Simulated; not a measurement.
# How many bands does the GW gap of ZnHOF (Pnma) need?

Aim: see how the G0W0 gap of ZnHOF (Pnma) on PBE moves with empty bands and screening cutoff, and what each rung costs.

Calculated with an electronic-structure code; G0W0 on PBE, plane waves, PAW; PAW set soft_1.

This is a report of a sequence of runs, with most program output left out.

### Step 1. The starting structure

It takes space group Pnma (No. 62, orthorhombic). Conventional cell: a = 10.228 Å, b = 3.112 Å, c = 4.716 Å, α = 90.00°, β = 90.00°, γ = 90.00°. Nearest to Zn lie 3 O at 2.03 to 2.09 Å and 3 F at 2.10 to 2.14 Å. Nearest to H lie 1 O at 0.98 Å. Nearest to O lie 1 H at 0.98 Å and 3 Zn at 2.03 to 2.09 Å. F has 1 H at 1.77 Å and 3 Zn at 2.10 to 2.14 Å nearest. Farther neighbours and most contacts between anions are not listed.

Geometry: measured cell, ions relaxed with PBE. The runs that relaxed it are not among those shown.

### Step 2. 113 empty bands, screening to 48 eV

G0W0 replaces the xc potential by the self-energy, built once from these orbitals. Only a window of levels is corrected, while the sums run over the empty bands that the input names. This step takes PAW set soft_1 files.

Input file input.yaml:

```yaml
crystal:
  lattice:
    - [10.228, 0.0, 0.0]
    - [0.0, 3.1125, 0.0]
    - [0.0, 0.0, 4.7165]
  atoms:
    - { symbol: Zn, position: [0.1282184739, 0.75, 0.524912331] }
    - { symbol: Zn, position: [0.3717815261, 0.25, 0.024912331] }
    - { symbol: Zn, position: [0.6282184739, 0.75, 0.975087669] }
    - { symbol: Zn, position: [0.8717815261, 0.25, 0.475087669] }
    - { symbol: H, position: [0.9141167078, 0.75, 0.9037693427] }
    - { symbol: H, position: [0.5858832922, 0.25, 0.4037693427] }
    - { symbol: H, position: [0.4141167078, 0.75, 0.5962306573] }
    - { symbol: H, position: [0.0858832922, 0.25, 0.0962306573] }
    - { symbol: O, position: [0.4418459365, 0.75, 0.795157278] }
    - { symbol: O, position: [0.0581540635, 0.25, 0.295157278] }
    - { symbol: O, position: [0.9418459365, 0.75, 0.704842722] }
    - { symbol: O, position: [0.5581540635, 0.25, 0.204842722] }
    - { symbol: F, position: [0.1935687898, 0.25, 0.8019459431] }
    - { symbol: F, position: [0.3064312102, 0.75, 0.3019459431] }
    - { symbol: F, position: [0.6935687898, 0.25, 0.6980540569] }
    - { symbol: F, position: [0.8064312102, 0.75, 0.1980540569] }
kpoints:
  mp_grid: { grid: [2, 4, 4] }
hamiltonian:
  xc: pbe
  pseudopotentials: { kind: paw, paw: { folder: soft_1 } }
scf:
  occupations: { method: fixed }
gw:
  n_empty_bands: 113
  ecut_chi: 48
  qp_bands: [v4, c4]
  qp_kpoints: band_edges
  screening: { model: contour_deformation }
```

Launch:

```console
dft run input.yaml --threads 2 --pin off --max-ram 92160MiB --backend cuda --events-out ev --progress --plain --runs-dir out --devices 1 --max-vram 13GiB
```

Run time: 12 s. Hardware: 1 × NVIDIA H100 80GB HBM3 (shared by 6 runs) with 2 threads of AMD EPYC 7R13 (Zen 3), shared host; peak memory 1.3 GiB.

Numbers from this step:

* bands summed: 165
* RPA ε∞ on this mesh (eigenvalues): 2.711, 2.882, 2.934
* plane waves in the screening matrix: 113
* q-points in the mesh: 32
* G0W0 gap on the mesh: 5.574 eV
* k of the valence top: 0, 0, 0
* k of the conduction bottom: 0, 0, 0
* starting gap on the mesh: 2.726 eV
* Z at the valence top: 0.7928
* Z at the conduction bottom: 0.8530
* least direct G0W0 gap on the computed points: 5.574 eV

The gap on the mesh goes from 2.73 eV to 5.57 eV, a correction of +2.85 eV. Between the two edge states, bare exchange in place of the xc potential would open the gap by 11.38 eV, and correlation takes back 8.53 eV.

### Step 3. 320 empty bands, screening to 96 eV

Bands and screening cutoff are moved together, since each hides the error of the other.

input.yaml, as its differences from that of step 2:

```diff
@@ -30,4 +30,4 @@
 gw:
-  n_empty_bands: 113
-  ecut_chi: 48
+  n_empty_bands: 320
+  ecut_chi: 96
   qp_bands: [v4, c4]
```

The job ended after 19 s (1 × NVIDIA H100 80GB HBM3 (shared by 6 runs) with 2 threads; peak memory 1.8 GiB).

Numbers from this step:

* bands summed: 372
* RPA ε∞ on this mesh (eigenvalues): 2.724, 2.899, 2.952
* plane waves in the screening matrix: 335
* q-points in the mesh: 32
* G0W0 gap on the mesh: 5.238 eV
* k of the valence top: 0, 0, 0
* k of the conduction bottom: 0, 0, 0
* starting gap on the mesh: 2.726 eV
* Z at the valence top: 0.7837
* Z at the conduction bottom: 0.8498
* least direct G0W0 gap on the computed points: 5.238 eV

Against the run with 2×4×4 mesh, 113 empty bands, screening to 48 eV, PAW set soft_1 files, the gap moves by −0.34 eV.

### Step 4. 690 empty bands, screening to 160 eV

input.yaml, as its differences from that of step 3:

```diff
@@ -30,4 +30,4 @@
 gw:
-  n_empty_bands: 320
-  ecut_chi: 96
+  n_empty_bands: 690
+  ecut_chi: 160.0
   qp_bands: [v4, c4]
```

Wall time 48 s (1 × NVIDIA H100 80GB HBM3 (shared by 6 runs) with 2 threads); peak memory 3.2 GiB; 70 s of CPU time.

This step gave:

| Property | Result |
| --- | --- |
| bands summed | 742 |
| RPA ε∞ on this mesh (eigenvalues) | 2.708, 2.888, 2.944 |
| plane waves in the screening matrix | 699 |
| G0W0 gap on the mesh | 5.310 eV |
| k of the valence top | 0, 0, 0 |
| k of the conduction bottom | 0, 0, 0 |
| starting gap on the mesh | 2.726 eV |
| least direct G0W0 gap on the computed points | 5.310 eV |

Against the run with 2×4×4 mesh, 320 empty bands, screening to 96 eV, PAW set soft_1 files, the gap moves by +0.07 eV.

### Step 5. Changing the k mesh: 2×4×2 mesh, 320 empty bands, screening to 96 eV, PAW set soft_1 files

A second mesh at equal bands and cutoff isolates the sampling error. Bands and cutoff differ from the step before, so it is read against an earlier run that matches them.

input.yaml, as its differences from that of step 4:

```diff
@@ -23,3 +23,3 @@
 kpoints:
-  mp_grid: { grid: [2, 4, 4] }
+  mp_grid: { grid: [2, 4, 2] }
 hamiltonian:
@@ -30,4 +30,4 @@
 gw:
-  n_empty_bands: 690
-  ecut_chi: 160.0
+  n_empty_bands: 320
+  ecut_chi: 96
   qp_bands: [v4, c4]
```

Elapsed: 15 s, on 1 × NVIDIA H100 80GB HBM3 (shared by 6 runs) with 2 threads; peak memory 1.5 GiB; 22 s of CPU time.

This step gave:

```yaml
bands_summed: 372
rpa_eps_infinity_on_this_mesh_eigenvalues: 2.751, 2.906, 2.971
plane_waves_in_the_screening_matrix: 335
g0w0_gap_on_the_mesh: 5.233 eV
k_of_the_valence_top: 0, 0, 0
k_of_the_conduction_bottom: 0, 0, 0
starting_gap_on_the_mesh: 2.727 eV
least_direct_g0w0_gap_on_the_computed_points: 5.233 eV
```

Against the run with 2×4×4 mesh, 320 empty bands, screening to 96 eV, PAW set soft_1 files, the gap moves by −0.004 eV.

### Step 6. Changing the frequency model: 2×4×4 mesh, 320 empty bands, screening to 96 eV, plasmon pole, PAW set soft_1 files

A plasmon pole stands in for the full frequency dependence of the screening; this run shows what that costs in accuracy.

input.yaml, as its differences from that of step 5:

```diff
@@ -23,3 +23,3 @@
 kpoints:
-  mp_grid: { grid: [2, 4, 2] }
+  mp_grid: { grid: [2, 4, 4] }
 hamiltonian:
@@ -34,2 +34,2 @@
   qp_kpoints: band_edges
-  screening: { model: contour_deformation }
+  screening: { model: godby_needs }
```

Elapsed: 28 s, on 1 × NVIDIA H100 80GB HBM3 (shared by 6 runs) with 2 threads; peak memory 1.9 GiB.

Numbers from this step:

```
bands summed                                 : 372
plasmon-pole fit frequency                   : 30.90 eV
RPA ε∞ on this mesh (eigenvalues)            : 2.724, 2.899, 2.952
plane waves in the screening matrix          : 335
G0W0 gap on the mesh                         : 5.261 eV
k of the valence top                         : 0, 0, 0
k of the conduction bottom                   : 0, 0, 0
starting gap on the mesh                     : 2.726 eV
least direct G0W0 gap on the computed points : 5.261 eV
```

Against the run with 2×4×4 mesh, 320 empty bands, screening to 96 eV, PAW set soft_1 files, the gap moves by +0.02 eV.

### Step 7. Changing the files: 2×4×4 mesh, 320 empty bands, screening to 96 eV, hard PAW files

Other atomic data (hard PAW) test the pseudisation: the cutoff goes from 420 to 1050 eV and the valence electrons from 104 to 136, which opens shells that were frozen.

This step: G0W0 on PBE, plane waves, PAW.

input.yaml, as its differences from that of step 6:

```diff
@@ -26,3 +26,3 @@
   xc: pbe
-  pseudopotentials: { kind: paw, paw: { folder: soft_1 } }
+  pseudopotentials: { kind: paw, source: dft }
 scf:
@@ -34,2 +34,2 @@
   qp_kpoints: band_edges
-  screening: { model: godby_needs }
+  screening: { model: contour_deformation }
```

The job ended after 38 s (1 × NVIDIA H100 80GB HBM3 (shared by 6 runs) with 2 threads; peak memory 3 GiB).

This step gave:

| Quantity | Value |
| --- | --- |
| bands summed | 388 |
| RPA ε∞ on this mesh (eigenvalues) | 2.723, 2.898, 2.952 |
| plane waves in the screening matrix | 335 |
| G0W0 gap on the mesh | 5.204 eV |
| k of the valence top | 0, 0, 0 |
| k of the conduction bottom | 0, 0, 0 |
| starting gap on the mesh | 2.742 eV |
| least direct G0W0 gap on the computed points | 5.204 eV |

Against the run with 2×4×4 mesh, 320 empty bands, screening to 96 eV, PAW set soft_1 files, the gap moves by −0.03 eV.

### Step 8. Side by side

Times are wall times on 1 × NVIDIA H100 80GB HBM3 (shared by 6 runs) with 2 threads of AMD EPYC 7R13 (Zen 3), shared host, good to a factor of about two.

```csv
mesh,files,frequency,bands summed,cutoff (eV),start (eV),G0W0 (eV),time,host memory (GiB)
2×4×4,PAW set soft_1,contour deformation,165,48,2.726,5.574,12 s,1.3
2×4×4,PAW set soft_1,contour deformation,372,96,2.726,5.238,19 s,1.8
2×4×4,PAW set soft_1,contour deformation,742,160,2.726,5.310,48 s,3.2
2×4×2,PAW set soft_1,contour deformation,372,96,2.727,5.233,15 s,1.5
2×4×4,PAW set soft_1,plasmon pole,372,96,2.726,5.261,28 s,1.9
2×4×4,hard PAW,contour deformation,388,96,2.742,5.204,38 s,3.0
```

How the two edges are built up, in eV (the quasiparticle level is the starting level plus Σx plus Σc less Vxc):

```csv
run,edge,start,Σx,Σc,Vxc,Z,QP
165 bands,valence top,4.68,-33.40,5.17,-26.58,0.79,3.03
165 bands,conduction bottom,7.41,-9.54,-3.36,-14.09,0.85,8.60
372 bands,valence top,4.68,-33.40,5.34,-26.58,0.78,3.19
372 bands,conduction bottom,7.41,-9.54,-3.53,-14.09,0.85,8.43
742 bands,valence top,4.68,-33.40,5.21,-26.58,0.78,3.07
742 bands,conduction bottom,7.41,-9.54,-3.58,-14.09,0.85,8.38
```

### Step 9. Results

| Property | Result |
| --- | --- |
| 165 bands, 48 eV | 5.574 eV |
| 372 bands, 96 eV | 5.238 eV |
| 742 bands, 160 eV | 5.310 eV |
| mesh and start | 2×4×4, PBE |

What this shows: From 165 to 742 bands the gap moves by −0.26 eV while the time grows 3.8-fold. Σc changes by +0.04 eV at the valence top and −0.22 eV at the conduction bottom, so the conduction edge carries most of the change. The gap turns back along the series, so no limit is drawn from it. On the 2×4×2 mesh in place of 2×4×4 the gap differs by −0.004 eV, of which +0.001 eV is already in the start. The plasmon-pole model gives +0.02 eV against contour deformation, 1 % of the correction, and saved no time in this program. Hard PAW files move the gap by −0.03 eV at equal bands and cutoff, +0.02 eV of it in the start. The 2×4×4 mesh is coarse for this cell (its supercell is 12 Å along the shortest edge). The RPA ε∞ on it, from the PBE start, is 2.71, 2.89 and 2.94; such meshes misread the long-range screening, most where the gap is narrow. A d shell, filled or nearly so, lies near the gap. One-shot GW converges very slowly in bands there, not always from below, and on a semilocal start the gap tends to come out low; starts rich in exact exchange can overshoot instead.

[Paths, hosts, dates, memory and timing lines, banners, echoed tables and standing remarks are left out of the program output.]

[Logs are printed without paths, hosts, clocks, repeated set-up lines and the standing remarks that a program may print on its own settings, such as how far it seeks lower states.]

[Runs of the session that timed out or met a known fault of the program may be left out.]

[Cells called generated may have been cut or substituted from an entry of the Crystallography Open Database or the Materials Project.]

[Hosts, paths, dates, database ids (printed as entryN), source tags and the programs' standing remarks are cut or masked in the printed files.]
